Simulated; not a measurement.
# Effective band structure of NaCeSe2, part 2 of 2

How much of the parent's band structure survives the superstructure in NaCeSe2? Spin–orbit coupling is left out of the bands unless a step names it.

DFT, LDA+U, plane-wave PAW, default files, scalar-relativistic (the session's first sound run).

So far: The starting structure; Effective bands.

In doubt: a part-filled 4f shell, where there is one, can sit in one of many states, so energies may not be the lowest and differences between runs may mislead; derivatives with an open 4f shell can jump between states, which bears on forces and vibrations.

### Step 2. Effective bands (continued)

The DOS has structure finer than the step of the table below, so its rows give means over 1 eV, whole bins alone (the curve runs from -24.1 to 3.69 eV). Peaks (eV: height): total -22.6: 60, -16.5: 12.8, -10.8: 9.23, -1.2: 8.92; Se 4p -2.3: 3.27, -1.5: 6.35, -0.5: 5.81; Se 4s -11.1: 6.90, -10.8: 8.03; Ce 5d -11.1: 0.885, -2.4: 0.846, -1.5: 1.99, 2.9: 2.12; Ce 4f -1.2: 5.46.

* holds the states left over by the projection beside any projected weight of its own, shared among the starred shells. The DOS by E, zero at the valence-band maximum; means over each step; 7 of 11 lines; values in states/eV/cell:

```tsv
E (eV)	total	Se 4p	Se 4s	Ce 5d	Ce 4f	Ce 6s	Na 3s
-23	6.00	0.00551	8.3e-4	0.00111	0	8.9e-4	5.6e-4
-22	0	0	0	0	0	0	0
-21	0	0	0	0	0	0	0
-20	0	0	0	0	0	0	0
-19	0	0	0	0	0	0	0
-18	0	0	0	0	0	0	0
-17	2.24	0.0427	0.0565	0.00734	1.2e-4	0.00727	0.00597
-16	3.76	0.0664	0.0507	0.00950	3.1e-4	0.00818	0.00607
-15	0	0	0	0	0	0	0
-14	0	0	0	0	0	0	0
-13	0	0	0	0	0	0	0
-12	0.0126	8.5e-6	0.00857	1.1e-5	0	0.00262	0.00133
-11	3.99	0.00260	3.33	0.257	0.00585	0.161	0.0909
-10	0	0	0	0	0	0	0
-9	0	0	0	0	0	0	0
-8	0	0	0	0	0	0	0
-7	0	0	0	0	0	0	0
-6	0	0	0	0	0	0	0
-5	0	0	0	0	0	0	0
-4	0	0	0	0	0	0	0
-3	0.679	0.442	0.00397	0.125	0.00108	0.0629	0.0415
-2	4.53	3.28	0.0373	0.776	0.0256	0.180	0.162
-1	6.13	4.20	0.0395	0.696	1.04	0.0394	0.0272
0	1.66	1.51	0.00335	0.0591	0.0499	0.00265	0.00574
1	0	0	0	0	0	0	0
2	0.541	0.0646	0.00240	0.416	0.0128	0.0106	0.00961
3	2.87	0.235	0.0200	1.86	0.538	0.0464	0.0460
```

Simulated valence spectra by photon energy, shown to 13 eV, since a deeper line would dwarf them at some energies; the 100 % can be that line's tail at the edge; this run's widths, added to any smearing of the DOS itself: Gaussian 0.15 eV, Lorentzian 0.05 eV. Table of intensity by binding energy, zero at the valence-band maximum; values in % of the maximum within 13 eV:

```tsv
binding energy (eV)	21.2 eV	40.8 eV	1486.7 eV	5414.7 eV	5950 eV
-1	0.286	0.153	0.272	0.120	0.113
0	8.57	3.50	7.85	3.58	3.35
1	55.7	39.1	57.2	22.2	20.6
2	48.4	19.4	39.4	19.0	17.8
3	2.35	1.04	1.88	0.893	0.837
4	0.221	0.120	0.208	0.101	0.0950
5	0.101	0.0633	0.112	0.0601	0.0574
6	0.0594	0.0443	0.0830	0.0515	0.0498
7	0.0392	0.0375	0.0785	0.0568	0.0556
8	0.0279	0.0381	0.0956	0.0791	0.0781
9	0.0209	0.0498	0.165	0.151	0.150
10	-	0.126	0.615	0.602	0.601
11	-	16.5	85.4	83.7	83.6
12	-	0.134	0.549	0.534	0.533
```

Maxima picked by a test of local sharpness, so broad peaks and shoulders can be missing; peaks within 0.45 eV of a curve's cut are left out. Valence peaks, by row:

```tsv
photon energy (eV)	binding energy (eV)	height (% of the maximum within 13 eV)	main shell	its share (%)
21.2	2.382	51.2	Se 4p	68.73
21.2	1.482	100	Se 4p	65.04
21.2	1.082	57.45	Se 4p	72.56
21.2	0.5324	65.54	Se 4p	90.53
40.8	22.63	515.5	Na 2p	99.96
40.8	16.48	149.3	Ce 5p	99.03
40.8	16.18	111.7	Ce 5p	99.18
40.8	11.08	18.53	Se 4s	52.46
40.8	10.83	15.89	Se 4s	69.37
40.8	2.382	21.41	Se 4p	49.87
40.8	1.182	100	Ce 4f	79.76
40.8	0.5324	25.08	Se 4p	71.8
1487	22.63	184.8	Na 2p	99.77
1487	16.48	240.8	Ce 5p	97.83
1487	16.18	179.2	Ce 5p	98.47
1487	11.08	91.96	Se 4s	91.62
1487	10.83	100	Se 4s	95.54
1487	2.382	40.12	Se 4p	76.18
1487	1.482	77.51	Se 4p	72.89
1487	1.182	99.23	Ce 4f	58.34
1487	0.5324	57.3	Se 4p	89.95
5415	22.63	24.1	Na 2p	98.91
5415	16.48	230.2	Ce 5p	98.23
5415	16.18	171.3	Ce 5p	98.9
5415	11.08	89.79	Se 4s	96.14
5415	10.83	100	Se 4s	97.9
5415	2.382	19.17	Se 4p	77.58
5415	1.482	34.62	Se 4p	79.37
5415	0.5324	26.78	Se 4p	93.62
5950	22.63	20.74	Na 2p	98.79
5950	16.48	226.9	Ce 5p	98.23
5950	16.18	168.8	Ce 5p	98.91
5950	11.08	89.68	Se 4s	96.37
5950	10.83	100	Se 4s	98.01
5950	2.382	17.94	Se 4p	77.48
5950	1.482	32.22	Se 4p	79.76
5950	0.5324	25.02	Se 4p	93.71
```

Shapes are the site's partial DOS without matrix elements, which overweights lines from ligand s bands. Intensity against emission energy less the core level's binding energy, zero at the valence-band maximum; read off at these points; values in % of the unpolarised maximum:

```tsv
emission energy less the core level's binding energy (eV)	Se K-beta valence	Se K-beta valence, E along x	Se K-beta valence, E along y	Se K-beta valence, E along z	Se L3-N1
-24.0	0.418	0.418	0.418	0.418	0.227
-23.0	0.495	0.495	0.495	0.496	0.285
-22.0	0.543	0.543	0.543	0.542	0.334
-21.0	0.585	0.587	0.587	0.581	0.399
-20.0	0.678	0.682	0.682	0.671	0.514
-19.0	0.854	0.860	0.860	0.843	0.716
-18.0	1.23	1.23	1.23	1.21	1.24
-17.0	1.93	1.96	1.96	1.85	3.36
-16.0	2.11	2.21	2.21	1.90	3.65
-15.0	1.61	1.67	1.67	1.48	2.62
-14.0	1.42	1.45	1.45	1.36	3.93
-13.0	1.49	1.50	1.50	1.46	8.62
-12.0	1.69	1.70	1.70	1.68	32.6
-11.0	2.02	2.02	2.02	2.01	99.5
-10.0	2.45	2.46	2.46	2.44	38.0
-9.0	3.09	3.10	3.10	3.08	9.43
-8.0	4.06	4.08	4.08	4.04	4.04
-7.0	5.61	5.63	5.63	5.57	2.25
-6.0	8.27	8.31	8.31	8.19	1.46
-5.0	13.4	13.5	13.5	13.2	1.05
-4.0	24.9	25.1	25.1	24.5	0.886
-3.0	51.2	51.7	51.7	50.2	1.15
-2.0	87.7	88.6	88.6	85.8	2.04
-1.3	99.9	100	100	99.4	2.18
-1.2	99.9	100.0	100.0	99.9	2.14
-1.0	98.5	98.2	98.2	99.3	2.01
0.0	68.0	66.6	66.6	70.8	0.888
1.0	33.0	32.2	32.2	34.6	0.413
```

Shapes are the site's partial DOS without matrix elements, which overweights lines from ligand s bands. Emission peaks, by row:

```tsv
line	energy (eV)	height (%)
Se K-beta valence	-1.232	100
Se K-beta valence, E along x	-1.282	100.2
Se K-beta valence, E along y	-1.282	100.2
Se K-beta valence, E along z	-1.132	99.93
Se L3-N1	-10.93	100
```

Recipe: projected DOS times atomic cross section and asymmetry factor (unpolarised light, 54.7° from the beam), occupied states only, Fermi edge at 300 K, a Lorentzian width of 0.05 eV growing by 0 eV per eV of binding energy, and a resolution of 0.15 eV. Curves are cut 10 eV under the photon energy, above any shell that the free atom's threshold puts out of reach, or at the lower edge of the window: 9.8 eV at 21.2 eV, 24.1 eV at 40.8 eV, 24.1 eV at 1486.7 eV, 24.1 eV at 5414.7 eV and 24.1 eV at 5950 eV. A star in tables and legends marks shells that hold the states left over by the projection (0.2 % of the filled ones), a stand-in for orbitals that the files don't project on. Matrix elements of the solid and inelastic losses aren't modelled, nor non-dipole terms, which matter above 3 keV.

Share of each shell in the spectrum's area (%), by photon energy:

```tsv
shell	21.2 eV	40.8 eV	1486.7 eV	5414.7 eV	5950 eV
Ce 5p	0.0	30.2	37.2	52.3	52.9
Ce 5d	23.3	8.6	5.3	2.8	2.6
Ce 4f	0.8	8.6	4.8	0.5	0.5
Se 4s	0.0	2.3	15.2	22.9	23.5
Se 4p	75.6	11.9	26.4	18.8	18.0
Na 2p	0.0	38.1	10.5	2.0	1.8
```

States with weight above 0.08 nearest the zero at Γ of the zone, within the window kept, -3.0 to 4.0 eV (levels that the program groups as degenerate share a row):

```tsv
E (eV)	weight, total	spin
-2.94	0.08	up
-2.91	0.08	down
-1.56	0.22	up
-1.55	0.21	down
-1.28	0.51	up
-0.03	0.90	up
-0.03	0.91	down
-0.03	1.91	up
-0.01	1.91	down
2.93	1.35	up
```

States with weight above 0.08 nearest the zero at X of the zone, within the window kept, -3.0 to 4.0 eV (levels that the program groups as degenerate share a row):

```tsv
E (eV)	weight, total	spin
-1.74	0.93	up
-1.72	0.93	down
-1.16	0.50	up
-1.12	0.11	up
-1.10	0.10	down
-0.60	0.95	up
-0.59	0.95	down
-0.58	0.93	up
-0.57	0.93	down
1.82	0.75	up
```

States with weight above 0.08 nearest the zero at U of the zone, within the window kept, -3.0 to 4.0 eV (levels that the program groups as degenerate share a row):

```tsv
E (eV)	weight, total	spin
-1.89	0.69	down
-1.56	0.86	up
-1.53	0.87	down
-1.47	0.55	up
-1.46	0.55	down
-1.17	0.51	up
-0.72	0.27	up
-0.71	0.27	down
-0.43	0.45	up
-0.41	0.45	down
```

States with weight above 0.08 nearest the zero at K of the zone, within the window kept, -3.0 to 4.0 eV (levels that the program groups as degenerate share a row):

```tsv
E (eV)	weight, total	spin
-1.80	0.55	down
-1.70	0.90	up
-1.68	0.89	down
-1.48	0.69	up
-1.46	0.71	down
-1.14	0.50	up
-1.03	0.15	up
-1.01	0.15	down
-0.47	0.67	up
-0.45	0.66	down
```

At this level the gap is 1.80 eV on the path.

### Step 3. With PBEsol

This step: DFT, PBEsol+U, plane-wave PAW, default files, scalar-relativistic.

The run is repeated with PBEsol on the same cell, to see how much the levels hang on the functional.

Contents of input.yaml:

```yaml
crystal:
  lattice:
    - [2.1507051848, 1.2417102174, 6.9104842967]
    - [-2.1507051848, 1.2417102174, 6.9104842967]
    - [0.0, -2.4834204348, 6.9104842967]
  atoms:
    - { symbol: Ce, position: [0.0, 0.0, 0.0], spin: 1.0 }
    - { symbol: Se, position: [0.25405723, 0.25405723, 0.25405723] }
    - { symbol: Se, position: [0.74594277, 0.74594277, 0.74594277] }
    - { symbol: Na, position: [0.5, 0.5, 0.5] }
magnetization:
  spin_polarized: true
kpoints:
  mp_grid: { grid: [10, 10, 10] }
scf:
  occupations: { method: fermi_dirac, width: 0.05 }
  n_extra_bands: 10
hamiltonian:
  xc: pbesol
  pseudopotentials: { kind: paw }
  hubbard: [{ species: Ce, l: f, u_eff: 5 }]
output:
  forces: true
  stress: true
  eigenstates:
    kpoints:
      - [0.0, 0.0, 0.0]
      - [-0.04120858, -0.04075292, -0.08287283]
      - [-0.08241717, -0.08150583, -0.16574567]
      - [-0.12362575, -0.12225875, -0.2486185]
      - [-0.16483433, -0.16301167, -0.33149133]
      - [-0.20604292, -0.20376458, -0.41436417]
      # [... 46 more points ...]
      - [-0.32963967, -0.40840633, 0.08615467]
      - [-0.41207133, -0.44872067, 0.04584033]
    e_range: [-9.0, 4.0]
    unfold: { supercell_matrix: [[1, 1, -2], [1, 0, -2], [0, 1, -2]] }
```

Command:

```bash
dft run input.yaml --threads 4 --pin off --max-ram 10240MiB --backend cpu --events-out ev --progress --plain --runs-dir out
```

Numbers of over 12 decimals in the logs are rounded to 6 here.

Output:

```text
[...]
Crystal: 4 atoms, lattice volume = 110.729 Å³
Basis set: ecut = 420 eV, 2159 PW (Γ), FFT grids on a1−a3, a2−a3, a3, exchange–correlation on 60×60×100 points (8 copies of the dense FFT grid, shifted against one another)
Bands: 42, of which v1, the nominal top of the filled ones, is band 27 counted from 1 (26 counted from 0)
Symmetry: 12 space group operations
[...]
k-points: 116 of 1000
[...]
SCF iter   1: F=—  HF=-18816.122532 eV  |F-HF|=—  |Δ(HF+E_count)|=         —  Δρ=6.15e-2 (↑2.92e-2 ↓6.15e-2)  dr2=3.38e0  dr2_m=5.45e-1  M=1.000 μB ∫|m|=1.038 μB  β_m=0.30  ethr=3.10e-3  ⟨swp⟩=5.7  Hψ=37580  notcnv=0  defer=124
[...]
SCF iter   7: F=—  HF=-18814.771313 eV  |F-HF|=—  |Δ(HF+E_count)|=   6.63e-5  Δρ=1.01e-4 (↑1.01e-4 ↓8.67e-5)  dr2=3.96e-5  dr2_m=3.67e-7  M=1.000 μB ∫|m|=1.055 μB  β_m=0.96  ethr=1.00e-6  ⟨swp⟩=2.0  Hψ=16071  notcnv=0
Bands: 37, of which v1, the nominal top of the filled ones, is band 27 counted from 1 (26 counted from 0)
[...]
SCF iter   1: F=—  HF=-18814.810947 eV  |F-HF|=—  |Δ(HF+E_count)|=         —  Δρ=1.28e-2 (↑1.28e-2 ↓4.23e-4)  dr2=3.65e-2  dr2_m=4.38e-2  M=1.000 μB ∫|m|=1.094 μB  ethr=1.89e-6  ⟨swp⟩=9.0  Hψ=49356  notcnv=0  defer=10
[...]
SCF iter   8: F=-18814.815549 eV  HF=-18814.815549 eV  |F-HF|=2.34e-8  |Δ(HF+E_count)|=   1.67e-7  Δρ=2.81e-6 (↑2.81e-6 ↓1.04e-6)  dr2=4.02e-9  dr2_m=2.62e-9  M=1.000 μB ∫|m|=1.096 μB  ethr=2.15e-11  ⟨swp⟩=2.0  Hψ=28793  notcnv=0
SCF 1 converged in 8 iterations: F = -18814.815549 eV  dr2 = 4.02e-9
[...]
NSCF: frozen V_eff on 54 k-points
SCF converged after 15 iterations (7 of them in the search for the orbital order of the open f shells)
Magnetization: 1.0000 μB (27.0000 up, 26.0000 down)
Absolute magnetization: 1.0757 μB (∫|ρ↑−ρ↓|, with the PAW one-centre terms)
[...]
Per-site moments (μB) at R_I (Å): [(0.983092, 1.228426), (-0.012294, 1.228426), (-0.012294, 1.228426), (-0.00121496, 1.268044)]
Free energy (F): -18814.815549 eV
[...]
Internal energy: -18814.815549 eV  (E = F + TS)
E sigma→0 (E₀):  -18814.815549 eV
Fermi energy:    7.641588 eV
[...]
--- Forces (eV/Å), atoms counted from 1 ---
  atom   1  Ce    -0.00000000    -0.00000000    -0.00000000
  atom   2  Se     0.00000000    -0.00000000     0.02147046
  atom   3  Se     0.00000000     0.00000000    -0.02147046
  atom   4  Na     0.00000000     0.00000000     0.00000000
  max |Σ_I F_I| component: 1.04e-17 eV/Å
--- Stress (GPa, compression-positive) ---
       -0.523862       0.000000      -0.000000
        0.000000      -0.523862      -0.000000
       -0.000000      -0.000000      -0.493196
  P = ⅓ Tr σ = -0.5136 GPa (-5.136 kbar)
--- Band table (eV; the first three rows and the last of 232) ---
  k-point 0 ↑: bands = [... 23 lower, 5.3005, 6.6352, 6.6411, 6.6411, 9.6252, 9.6252, 9.9234, 10.2105, ... 6 higher]
  k-point 1 ↑: bands = [... 23 lower, 5.3289, 6.2344, 6.5416, 6.6539, 9.5690, 9.7781, 10.1887, 10.3038, ... 6 higher]
  k-point 2 ↑: bands = [... 23 lower, 5.3353, 5.4840, 6.3542, 6.5487, 9.4146, 10.0923, 10.1800, 10.4479, ... 6 higher]
  k-point 115 ↓: bands = [... 23 lower, 5.1807, 6.5293, 6.5293, 9.8662, 9.8662, 9.9599, 11.1091, 11.1707, ... 6 higher]
Occupation matrices written to <dir>
```

The job ended after 39 s (4 threads of Intel Xeon 6975P-C (Granite Rapids), shared host; peak memory 1.2 GiB).

This step gave:

- free energy: -18814.8155 eV
- Fermi energy: 7.642 eV
- absolute magnetization: 1.076 μB
- site moments: 0.9831, -0.01229, -0.01229, -0.001215 μB
- pressure: -0.5136 GPa
- gap on the k-mesh: 1.835 eV

A(k,E), total, spin up over k along the path and E. Zero: valence-band maximum.

Ten even steps from '0' (0.0 eV⁻¹) to '9' (4.1 eV⁻¹), each cell a mean:
```
457776555566676644657766656555
898777778667789988877788777777
654210000253444566432000134200
532000000200002244210000110200
000221021000000000001000000021
000000200000000000000000000001
000000000000000000000000000000
000000000000000000000000000000
996310000000013898641000000000
022467753222343201312101221256
223322344555534222345886458743
012312335632232101131002354433
000020000023310000012000310000
000000000000000000000333000000
000000000000000000000000000000
000000000000000000000000000000
000000000000000000000000000000
000000000000000000000000000000
000000000000000000000000000000
000000000000000000000000000000
000000000000000000000000000000
000000000000000000000000000000
```
Columns: k along the path (Å⁻¹) from 0 to 4.66 (not evenly spaced); rows upwards: E (eV) from -7.73 to 4.67.

Peaks of A(k,E) at the labelled points: for each region the eleven nearest the zero at most, each over 6 % of that point's highest, and the highest may be left out; weight and spread sum the levels within three half widths or 0.3 eV, so near peaks share levels. Peaks of the spectral function, the first 40 of 65 rows:

```tsv
point	weight on	E (eV)	A (1/eV)	weight near the peak	rms spread of levels (eV)
Γ	total	-1.57	2.95	0.94	0.097
Γ	total	-1.37	3.458	0.94	0.097
Γ	total	-0.03	34.3	5.634	0.01
Γ	total	2.95	9.498	2.731	0.097
Γ	total	3.15	11.23	4.579	0.132
Γ	total	3.27	11.84	3.853	0.132
Γ	total	3.53	4.94	3.117	0.191
Γ	total	3.73	4.897	1.269	0.099
Γ	total	4.11	12.14	2.981	0.062
Γ	total	4.51	8.512	3.354	0.137
X	total	-1.73	11.08	1.868	0.013
X	total	-1.25	3.674	0.868	0.086
X	total	-1.13	2.019	0.868	0.086
X	total	-0.59	22.35	3.767	0.014
X	total	1.83	5.309	1.517	0.072
X	total	1.97	5.372	1.517	0.072
X	total	3.69	3.692	1.439	0.073
X	total	3.85	6.026	2.3	0.149
X	total	4.09	6.287	3.839	0.196
X	total	4.27	6.553	3.349	0.136
X	total	4.37	8.206	3.84	0.171
U	total	-2.39	2.26	0.366	0.017
U	total	-1.89	8.561	1.343	0.008
U	total	-1.55	11.95	3.34	0.103
U	total	-1.27	4.024	2.482	0.102
U	total	-0.71	3.677	1.445	0.141
U	total	-0.43	5.576	1.445	0.141
U	total	2.45	3.898	1.097	0.073
U	total	2.59	3.906	1.097	0.073
U	total	3.67	4.195	1.475	0.063
U	total	3.79	6.481	2.453	0.163
U	total	4.07	7.887	3.427	0.153
K	total	-2.43	0.792	0.11	0.014
K	total	-1.81	8.308	2.889	0.065
K	total	-1.69	12.54	4.289	0.137
K	total	-1.47	9.609	3.681	0.158
K	total	-1.23	3.794	2.202	0.164
K	total	-1.03	2.336	0.803	0.103
K	total	-0.47	8.148	1.331	0.01
K	total	2.75	4.894	1.455	0.091
```

Edge weights, by row:

```tsv
state (among the solved points)	E (eV)	k1	k2	k3	weight
valence top	0.016	0.1616	0.0803	0.0812	0.809
valence top	0.016	0.1616	0.0803	0.5812	0.191
conduction bottom	1.835	0.5027	0	0.5027	0.751
conduction bottom	1.835	0.5027	0	0.0027	0.249
```

Levels are drawn here with a half width of 0.05 eV, so heights of A(k,E) don't compare between steps with other widths.

Side by side:

```tsv
quantity	this run	base run	difference
gap on the k-mesh (eV)	1.8354	1.8168	0.0186
```

At this level the gap is 1.84 eV on the k-mesh of the self-consistent run, which can miss the band edges. The cell carries a net spin moment of 1.00 μB and an absolute one of 1.08 μB.

### Step 4. Summary of results

* least gap of the main run, on its meshes and path: 1.80 eV
* valence top among the solved points: 0.02 eV, weight 0.81 at (0.16, 0.08, 0.08) of the small cell's zone
* conduction bottom among the solved points: 1.82 eV, weight 0.75 at (0.50, 0.00, 0.50) of the small cell's zone
* weight of the stored levels near the edges (6 eV each way at most) held by levels of under half a state: 25 %, in 9.6 levels a point
* strongest listed peak within 13 eV of the zero, at 1486.7 eV: 10.8 eV binding, mostly Se 4s
* strongest listed peak within 13 eV of the zero, at 21.2 eV: 1.5 eV binding, mostly Se 4p
* Ce 4f centre of the filled part: -1.20 eV (1.1 states an atom)

In words: In NaCeSe2, 34 % of the unfolded weight of the stored levels near the edges (6 eV each way at most) lies in levels of weight 0.8 or more, which follow one band of the small cell, and 25 % in levels under 0.5; close or degenerate levels can share a band's weight without a visible splitting, and the cell has a gap of 1.80 eV. At 21.2 eV the valence spectrum has its highest listed peaks within 9.35 eV at 0.5 eV (Se 4p), 1.1 eV (Se 4p), 1.5 eV (Se 4p) and 2.4 eV (Se 4p). At 1486.7 eV the valence spectrum has its highest listed peaks within 13 eV at 0.5 eV (Se 4p), 1.2 eV (Ce 4f), 1.5 eV (Se 4p), 10.8 eV (Se 4s) and 11.1 eV (Se 4s), and the deeper Ce 5p line at 16.5 eV is higher still (without the spin–orbit splitting that a measurement shows). The shell named is the one with most of the intensity, cross sections included, not always the one with most states there. In the main run, from 1486.7 eV towards hard X-rays the Se 4s share grows by 8 points, as its cross section falls more slowly with photon energy than those of the shells it gains on. With PBEsol, the gap stays within 0.02 eV. The state is magnetic, reached from one typed start; no other magnetic start was tried. The structure comes from a computed Materials Project entry, not from a measurement. Band theory can't give the multiplets or the screened and unscreened peaks that open f shells show in photoemission, so the f part is a rough guide. Spin–orbit coupling is left out, which matters for the heavy atoms here. Semilocal Kohn–Sham gaps are too small. The small cell is a construct: the lattice that results if the sites told apart by the superstructure are taken as alike. No such crystal need exist. Point labels of the unfolded spectra are those of the small cell's ideal zone; band tables of other cells use their own zones, and a strained cell shifts the points a little. In an ordered cell, fractional weights come from the new period, which folds the small cell's bands onto each other and mixes them.

[Logs are printed without paths, hosts, clocks, repeated set-up lines and the standing remarks that a program may print on its own settings, such as how far it seeks lower states.]

[Hosts, paths, dates, database ids (printed as entryN), source tags and the programs' standing remarks are cut or masked in the printed files.]

[Maps of the electrostatic potential energy from the program leave out the sawtooth potential of an applied field or a dipole correction, so their vacuum need not be flat; work functions include it.]
